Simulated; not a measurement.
## Rh (Fm-3m): ballistic conductance

Wanted: the ballistic conductance of Rh (Fm-3m) along low-index directions, as a figure of merit for narrow wires.

Main program and level: unnamed code; plane-wave DFT, PBE, norm-conserving files; ballistic transport by layer matching (Landauer), zero bias.

## Step 1: Starting point

Symmetry: Fm-3m, No. 225, cubic system. The conventional cell has a = 3.796 Å, b = 3.796 Å, c = 3.796 Å, α = 90.00°, β = 90.00°, γ = 90.00°. Nearest to Rh lie 12 Rh at 2.68 Å.

## Step 2: Ground state

A single point of the primitive cell comes first: the pressure and the density of states show where the cell and the Fermi level stand, and the states by energy give velocity sums over the whole Fermi surface.

input.yaml reads:

```yaml
crystal:
  lattice:
    - [0.0, 1.89785, 1.89785]
    - [1.89785, 0.0, 1.89785]
    - [1.89785, 1.89785, 0.0]
  atoms:
    - { symbol: Rh, position: [0.0, 0.0, 0.0] }
hamiltonian:
  xc: pbe
  pseudopotentials: { kind: nc }
scf:
  occupations: { method: methfessel_paxton, width: 0.1 }
kpoints:
  mp_grid: { grid: [18, 18, 18] }
output:
  states_by_energy: { minimum_broadening: 0.025 }
  dos: { projected: false, e_range: [-8, 6], de: 0.05 }
  forces: true
  stress: true
  write_potential: true
  write_density: true
  volumetric_format: npy
  elf: true
```

Command:

```bash
$ dft run input.yaml --threads 4 --pin off --max-ram 9216MiB --backend cpu --events-out ev --progress --plain --runs-dir out
```

Numbers of over 12 decimals in the logs are rounded to 6 here.

Output:

```text
Engine: dft, aarch64-unknown-linux-gnu
Pseudopotentials: kind: nc
Pseudopotential: Rh, nc, valence charge 17, recommended cutoff 1197.300995 eV (normal), Rh.nc.paw
Functional definition: PBE
  parameter kappa = 0.804
  parameter beta = 0.066725
  exchange = pbe_x(kappa = kappa, mu = beta*pi^2/3)
  correlation = pbe_c(beta = beta)
Crystal: 1 atoms, lattice volume = 13.671 Å³
Basis set: ecut = 1197.300995 eV, 1243 PW (Γ), exchange–correlation on 64×64×64 points (8 copies of the dense FFT grid, shifted against one another)
Bands: 13, of which v1, the nominal top of the filled ones, is band 9 counted from 1 (8 counted from 0)
Symmetry: 48 space group operations
Space group: Fm-3m (ITA 225), of the structure as read, at distance tolerance 2.4e-5 Å
k-points: 195 of 5832
Non-local potential: Rh, projectors of the file, l = 0: 2, l = 1: 2, l = 2: 2
Initial density: superposition of atomic densities (chi_scale 0.1, normalization cell)
Initial wavefunctions: pseudopotential atomic-orbital guess
Functional: x = pbe(κ = 0.804, μ = 0.219515), c = pbe(β = 0.066725)
SCF iter   1: F=—  HF=-3191.086383 eV  |F-HF|=—  |Δ(HF+E_count)|=         —  Δρ=1.15e-1  dr2=1.55e0  ethr=3.10e-3  ⟨swp⟩=7.0  Hψ=18517  notcnv=0
preconditioner: auto → none  [metal: Δε(μ)=0.031 eV  Ē_g=13.834 eV  σ=0.100 eV  W_gap=0.26  n_scr=0 (ndim 8)  ℏωp=30.1 eV  f_vac=0.000  D(μ)=1.23/eV (n_scr^D=14)]
SCF iter   2: F=—  HF=-3190.663623 eV  |F-HF|=—  |Δ(HF+E_count)|=   4.23e-1  S|Δr|=    0.00e0  Δρ=4.18e-2  dr2=1.07e-1  ethr=3.10e-3  ⟨swp⟩=3.7  Hψ=7763  notcnv=0  defer=60
SCF iter   3: F=—  HF=-3190.629095 eV  |F-HF|=—  |Δ(HF+E_count)|=   3.45e-2  S|Δr|=    0.00e0  Δρ=1.52e-2  dr2=8.07e-3  ethr=6.28e-4  ⟨swp⟩=3.5  Hψ=5700  notcnv=0  defer=60
SCF iter   4: F=—  HF=-3190.628055 eV  |F-HF|=—  |Δ(HF+E_count)|=   1.04e-3  S|Δr|=    0.00e0  Δρ=1.37e-3  dr2=5.82e-5  ethr=4.75e-5  ⟨swp⟩=1.8  Hψ=3161  notcnv=0  defer=60
SCF iter   5: F=—  HF=-3190.628069 eV  |F-HF|=—  |Δ(HF+E_count)|=   1.39e-5  S|Δr|=    0.00e0  Δρ=1.57e-4  dr2=2.30e-6  ethr=3.43e-7  ⟨swp⟩=2.5  Hψ=4392  notcnv=0  defer=60
SCF iter   6: F=-3190.628069 eV  HF=-3190.628069 eV  |F-HF|=7.47e-10  |Δ(HF+E_count)|=   3.09e-7  S|Δr|=    0.00e0  Δρ=9.15e-6  dr2=2.86e-9  ethr=5.88e-10  ⟨swp⟩=17.8  Hψ=26535  notcnv=0
SCF 1 converged in 6 iterations: F = -3190.628069 eV  dr2 = 2.86e-9
NSCF: frozen V_eff on 8 k-points
SCF converged after 6 iterations
Stability not checked: this state was not tested for a lower state beside it, because cold or Methfessel-Paxton smearing, or corrected tetrahedra, fill the levels in a way that the test cannot read (fill_not_monotonic; see scf.lower_state_search)
Free energy (F): -3190.628069 eV
Harris-Foulkes:  -3190.628069 eV  (|F-HF|=7.47e-10)
Internal energy: -3190.627961 eV  (E = F + TS)
E sigma→0 (E₀):  -3190.628042 eV
Entropy (-TS):   -0.000108 eV (-0.108 meV/atom)
Fermi energy:    22.850471 eV
--- Per-component energies (eV) ---
  E_band       = -77.954062
  E_kinetic    = 1055.460855
  E_local      = -2044.223361  (includes V_loc(G=0)·N_el)
  E_nonlocal   = 314.957073
  E_hartree    = 511.453478
  E_xc         = -514.919805
  E_vxc        = -427.053902  (∫ρ·V_xc dr)
  E_ewald      = -2513.356200
  E_smearing   = -0.000108  (= −TS)
  E_closure    = -0.000000  (closes the sum)
  Σ components = -3190.628069   (vs F -3190.628069, Δ=0.00e0)
--- Forces (eV/Å), atoms counted from 1 ---
  atom   1  Rh     0.00000000    -0.00000000     0.00000000
  max |Σ_I F_I| component: 3.70e-32 eV/Å
--- Stress (GPa, compression-positive) ---
        7.439915      -0.000000      -0.000000
       -0.000000       7.439915      -0.000000
        0.000000       0.000000       7.439915
  P = ⅓ Tr σ = 7.4399 GPa (74.399 kbar)
--- Band table (eV; the first three rows and the last of 195) ---
  k-point 0: bands = [... 5 lower, 19.7291, 19.7291, 19.7291, 21.8375, 21.8375, 38.6217, 44.0008, 44.0008]
  k-point 1: bands = [... 5 lower, 19.6728, 19.7784, 19.7784, 21.8094, 21.8094, 38.8036, 43.3500, 44.1838]
  k-point 2: bands = [... 5 lower, 19.5323, 19.9074, 19.9074, 21.7491, 21.7491, 39.2914, 41.9626, 44.7162]
  k-point 194: bands = [... 5 lower, 18.5581, 19.4869, 21.6902, 23.8389, 31.7378, 33.2250, 34.1582, 35.5532]
```

Elapsed: 38 s, on 4 threads of Arm Neoverse V2, shared host; peak memory 0.8 GiB.

In the SCF lines HF is the Harris–Foulkes energy and dr2 the Hartree energy of the density residual, in eV; the loop may stop once dr2 is under the threshold and the program's other checks hold. Hψ counts applications of the Hamiltonian.

Numbers from this step:

```yaml
free_energy: -3190.6281 eV
fermi_energy: 22.85 eV
pressure: 7.440 GPa
```

The density of states has structure finer than the step of the table below, so its rows give means over 0.5 eV, whole bins alone (the curve runs from -8 to 6 eV). Peaks (eV: height): -5.35: 2.35, -4.20: 1.48, -2.70: 2.91, -2.15: 1.67, -1.20: 1.79, 0.45: 2.32.

Cut short of the highest computed levels, where the bands run out. The density of states by energy, zero at the Fermi level; means over each step:

energy (eV), density of states (states/eV a cell) and a bar:
```
     -7.5       0.05 
     -7.0       0.08 
     -6.5       0.14 #
     -6.0       0.83 ############
     -5.5       1.86 ############################
     -5.0       1.63 #########################
     -4.5       1.17 #################
     -4.0       1.28 ###################
     -3.5       1.37 ####################
     -3.0       1.99 ##############################
     -2.5       1.66 #########################
     -2.0       1.33 ####################
     -1.5       1.46 ######################
     -1.0       1.40 #####################
     -0.5       1.19 ##################
      0.0       1.32 ####################
      0.5       1.85 ############################
      1.0       0.51 #######
      1.5       0.23 ###
      2.0       0.23 ###
      2.5       0.24 ###
      3.0       0.24 ###
      3.5       0.25 ###
      4.0       0.24 ###
      4.5       0.24 ###
      5.0       0.23 ###
      5.5       0.21 ###
```

Electrostatic potential energy in the ac plane of the conventional cell at fractional y = 0.000, with atoms of Rh within 0.2 Å of it. With pseudopotentials it is smooth inside the atoms' cores, unlike the true potential.

Ten even steps from '_' (-205 eV) to '@' (26 eV), each cell a mean:
```
__::**@@@@@@@@@@@@@@@@%%==..
--++%%@@@@@@@@@@@@@@@@@@##==
%%%%@@@@@@@@@@@@@@@@@@@@@@%%
@@@@@@@@@@@@@@@@@@@@@@@@@@@@
@@@@@@@@@@%%**++##%%@@@@@@@@
@@@@@@@@%%++::::--##@@@@@@@@
@@@@@@@@%%--____::++@@@@@@@@
@@@@@@@@%%==..__::**@@@@@@@@
@@@@@@@@@@##==--++%%@@@@@@@@
@@@@@@@@@@@@%%%%%%@@@@@@@@@@
@@@@@@@@@@@@@@@@@@@@@@@@@@@@
++##%%@@@@@@@@@@@@@@@@@@%%**
::--##@@@@@@@@@@@@@@@@%%++::
__::++@@@@@@@@@@@@@@@@%%--__
```
Columns run along a (3.8 Å; values clipped at the 3rd and 97th percentile), rows up along c (3.8 Å), edges of the conventional cell, whose origin can differ from the input's. Atoms in or near the plane, at fractional coordinates: Rh at (0.00, 0.00), Rh at (0.50, 0.50).

ELF in the ac plane of the conventional cell at fractional y = 0.000, with atoms of Rh within 0.2 Å of it. It is the smooth field of the valence electrons, not physical close to the nuclei.

Ten even steps from '_' (0.13) to '@' (0.73), each cell a mean:
```
--%%@@==......__....::**@@++
@@@@**::............::==##@@
##++--::::..........::::==**
::::..::::::==++--::::::::::
........--**@@@@%%++::......
......::++@@%%**@@%%--......
__....::##@@--__**@@++....__
__....::**@@++--%%@@==......
......::==##@@@@@@**::......
......::::==**##++--::::....
++--::::::::::::::..::::::==
@@%%++::..............--**@@
**@@%%--............::++@@%%
__**@@++....____....::##@@--
```
Columns run along a (3.8 Å), rows up along c (3.8 Å), edges of the conventional cell, whose origin can differ from the input's. Atoms in or near the plane, at fractional coordinates: Rh at (0.00, 0.00), Rh at (0.50, 0.50).

Valence density in the ac plane of the conventional cell at fractional y = 0.000, with atoms of Rh within 0.2 Å of it. It is the smooth field of the valence electrons, not physical close to the nuclei.

Ten even steps from '0' (0.17 × 1e0 e/Å³) to '9' (9.18 × 1e0 e/Å³), each cell a mean:
```
79510000000279
86200000000137
21000000000012
00000011000000
00000256410000
00001699940000
00002872961000
00002797951000
00001378620000
00000122100000
10000000000001
64100000000025
99400000000169
29610000000287
```
Columns run along a (3.8 Å), rows up along c (3.8 Å), edges of the conventional cell, whose origin can differ from the input's. Atoms in or near the plane, at fractional coordinates: Rh at (0.00, 0.00), Rh at (0.50, 0.50).

The pressure of 7.4 GPa shows that this functional would expand the cell, by an amount that the stiffness sets; the lattice is kept as given.

## Step 3: Current along the normal of (100)

The cell is set up so that its first two vectors span the (100) plane. A perfect crystal passes every channel, so the count of right-moving states at the Fermi level is the result. The mesh across the current, 30×30, is finer than the density's, because channels open and close sharply across the zone. Energies from -0.27 to 0.27 eV in steps of 0.036 eV cover the slope of the Fermi function at 300 K, so the program can form a conductance.

System of this step: Rh. It takes space group Fm-3m (No. 225, cubic). The conventional cell has a = 3.796 Å, b = 3.796 Å, c = 3.796 Å, α = 90.00°, β = 90.00°, γ = 90.00°. Rh has 12 Rh at 2.68 Å nearest. built on the (1 0 0) plane.

input.yaml, the sections that differ from step 2:

```yaml
crystal:
  lattice:
    - [2.6839652093, 0.0, 0.0]
    - [0.0, 2.6839652093, 0.0]
    - [0.0, 0.0, 3.7957]
  atoms:
    - { symbol: Rh, position: [0.0, 0.0, 0.0] }
    - { symbol: Rh, position: [0.5, 0.5, 0.5] }
kpoints:
  mp_grid: { grid: [15, 15, 11] }
output:
  transmission:
    leads: [[0, 0]]
    kmesh: [30, 30]
    e_range: [-0.27, 0.27]
    de: 0.036
# hamiltonian, scf: as in step 2
```

Output:

```text
[...]
Crystal: 2 atoms, lattice volume = 27.343 Å³
Basis set: ecut = 1197.300995 eV, 2541 PW (Γ)
Bands: 21, of which v1, the nominal top of the filled ones, is band 17 counted from 1 (16 counted from 0)
Symmetry: 32 space group operations
[...]
k-points: 216 of 2475
[...]
SCF iter   1: F=—  HF=-6382.180698 eV  |F-HF|=—  |Δ(HF+E_count)|=         —  Δρ=1.15e-1  dr2=3.09e0  ethr=3.10e-3  ⟨swp⟩=8.0  Hψ=24543  notcnv=0
[...]
SCF iter   6: F=-6381.256272 eV  HF=-6381.256272 eV  |F-HF|=2.14e-8  |Δ(HF+E_count)|=   2.28e-7  S|Δr|=    0.00e0  Δρ=1.96e-5  dr2=3.32e-8  ethr=2.94e-10  ⟨swp⟩=9.0  Hψ=20067  notcnv=0
SCF 1 converged in 6 iterations: F = -6381.256272 eV  dr2 = 3.32e-8
transmission: 168 of 1632 steps passed
transmission: 336 of 1632 steps passed
[...]
transmission: 1632 of 1632 steps passed
SCF converged after 6 iterations
[...]
Free energy (F): -6381.256272 eV
[...]
Internal energy: -6381.256571 eV  (E = F + TS)
E sigma→0 (E₀):  -6381.256347 eV
Entropy (-TS):   0.000299 eV (0.149 meV/atom)
Fermi energy:    22.852720 eV
[...]
--- Band table (eV; the first three rows and the last of 216) ---
  k-point 0: bands = [... 13 lower, 19.7297, 21.8376, 21.8398, 23.3883, 23.8364, 23.8364, 26.1069, 35.1794]
  k-point 1: bands = [... 13 lower, 19.7872, 21.7572, 21.8679, 23.3531, 23.7028, 23.7028, 25.6543, 35.7173]
  k-point 2: bands = [... 13 lower, 19.9583, 21.5318, 21.9507, 23.2514, 23.3367, 23.3367, 24.5641, 37.0373]
  k-point 215: bands = [... 13 lower, 19.3943, 21.6650, 21.6802, 23.7600, 23.7617, 31.3494, 32.0059, 32.3496]
--- Transmission ---
  basis      : 177 plane waves across, 12 finite elements along
  points     : 136, standing for a mesh of 30 x 30
  filling    : by the input's occupations and mesh, since the crystals that have channels conduct as metals do. If one of these is a semiconductor, that mesh has misplaced its level
  energies   : 16 from -0.270000 to 0.270000 eV about the Fermi level, 0.036000 eV apart; the leads are filled to 0.000000 eV, and channels, transmission and decay are at 0.018000 eV
  crystal 0  : Rh2, at the sites [0, 0], period 3.7957 Å: whole cells are its period
    offset         : up to 0.0000 Å between an atom of the period and one for which it stands
    filled         : 14.7 meV over the level at which it is neutral
    channels       : 2.200000e0 a spin
    conductance    : 2.3602e15 S/m² at 300 K; may be off by some 0.0 % by where its bands' edges are placed, 3.6 % from the k-mesh, 0.7 % from the distance to neutral
    slowest decay  : 0.0091 /Å at (0.4333, 0.3000)
```

Wall time 8.2 min (4 threads); peak memory 0.55 GiB.

This step gave:

| Quantity | Value |
| --- | --- |
| free energy | -6381.2563 eV |
| energy at zero smearing | -6381.2563 eV |
| cell area | 7.204 Å² |
| ballistic conductance of the lead | 2.36e15 S/m² |
| estimated errors of the lead's conductance | 0, 3.6, 0.7 % (band edges, k-mesh, distance from neutral) |
| lead conductance per cell | 2.194 G₀ |

Per spin. Open channels, zone mean, lead against energy, zero at the Fermi level:

```tsv
energy (eV)	open channels, zone mean, lead
-0.270	2.14
-0.234	2.13
-0.198	2.17
-0.162	2.22
-0.126	2.16
-0.090	2.12
-0.054	2.12
-0.018	2.16
0.018	2.2
0.054	2.24
0.090	2.27
0.126	2.31
0.162	2.35
0.198	2.43
0.234	2.4
0.270	2.39
```

Open channels over k1 and k2. At -0.0180 eV from the Fermi level (the log's summary may quote the solved energy on the other side of it).

Values, 12 rows by 16 columns, each cell a mean:
```
3.91 3.27 1.93 1.19 1.21 1.32 1.92 2.43 3.23 2.05 1.69 1.19 1.15 1.41 2.63 3.61
2.31 1.83 1.77 1.93 2.12 1.80 2.43 2.99 2.80 3.01 1.93 1.91 2.16 1.68 1.88 2.01
0.71 1.61 2.28 1.80 2.00 2.00 2.00 2.00 2.00 2.00 2.00 2.00 2.00 1.60 2.65 0.79
1.51 1.19 2.12 1.80 2.00 2.00 2.00 2.00 2.00 2.00 2.00 2.00 2.00 1.60 2.01 1.21
2.00 1.84 2.65 2.04 2.00 2.00 2.36 2.92 3.20 2.64 2.08 2.00 2.00 2.27 2.27 2.00
3.60 2.53 2.81 2.36 2.00 2.11 2.97 3.91 4.00 3.49 2.56 2.00 2.00 3.01 2.21 3.23
2.80 2.05 3.00 2.28 2.00 2.05 2.79 3.61 3.80 3.27 2.35 2.00 2.00 2.88 2.40 2.43
2.00 1.47 2.23 1.88 2.00 2.00 2.12 2.41 2.60 2.23 2.03 2.00 2.00 1.81 1.95 1.81
0.80 1.47 2.23 1.80 2.00 2.00 2.00 2.00 2.00 2.00 2.00 2.00 2.00 1.60 2.44 0.89
1.41 1.33 1.96 1.48 1.60 1.60 2.08 2.61 2.80 2.43 1.71 1.60 1.60 1.41 2.07 1.11
3.01 2.61 1.88 2.15 2.44 1.83 2.27 2.37 2.21 2.59 1.99 2.01 2.52 1.75 2.36 2.71
4.00 3.65 2.12 1.16 0.65 1.69 2.00 2.85 3.81 2.11 1.93 1.27 0.55 1.69 2.87 3.91
```
Columns: k1 (b1) from -0.5 to 0.467; rows upwards: k2 (b2) from -0.5 to 0.467.

K parallel (0, 0); listed up to 1.5 Å⁻¹. Im kz of the slowest decaying states against energy, zero at the Fermi level:

```tsv
energy (eV)	decay 1 (Å⁻¹)	decay 2 (Å⁻¹)
-0.270	0.430	0.737
-0.234	0.439	0.739
-0.198	0.448	0.742
-0.162	0.457	0.745
-0.126	0.465	0.748
-0.090	0.473	0.750
-0.054	0.482	0.753
-0.018	0.490	0.755
0.018	0.497	0.758
0.054	0.505	0.760
0.090	0.512	0.763
0.126	0.520	0.765
0.162	0.527	0.768
0.198	0.534	0.770
0.234	0.541	0.772
0.270	0.547	0.774
```

The program's largest error estimate for it is 3.6 %, from the k-mesh.

By hand: G/A = G0 N/A = 7.748×10⁻⁵ S × 2.194 / 7.204×10⁻²⁰ m² = 2.36×10¹⁵ S/m², with N the thermal mean of the channels per spin.

[end of part 1 of 2]

[Logs are printed without paths, hosts, clocks, repeated set-up lines and the standing remarks that a program may print on its own settings, such as how far it seeks lower states.]

[Hosts, paths, dates, database ids (printed as entryN), source tags and the programs' standing remarks are cut or masked in the printed files.]
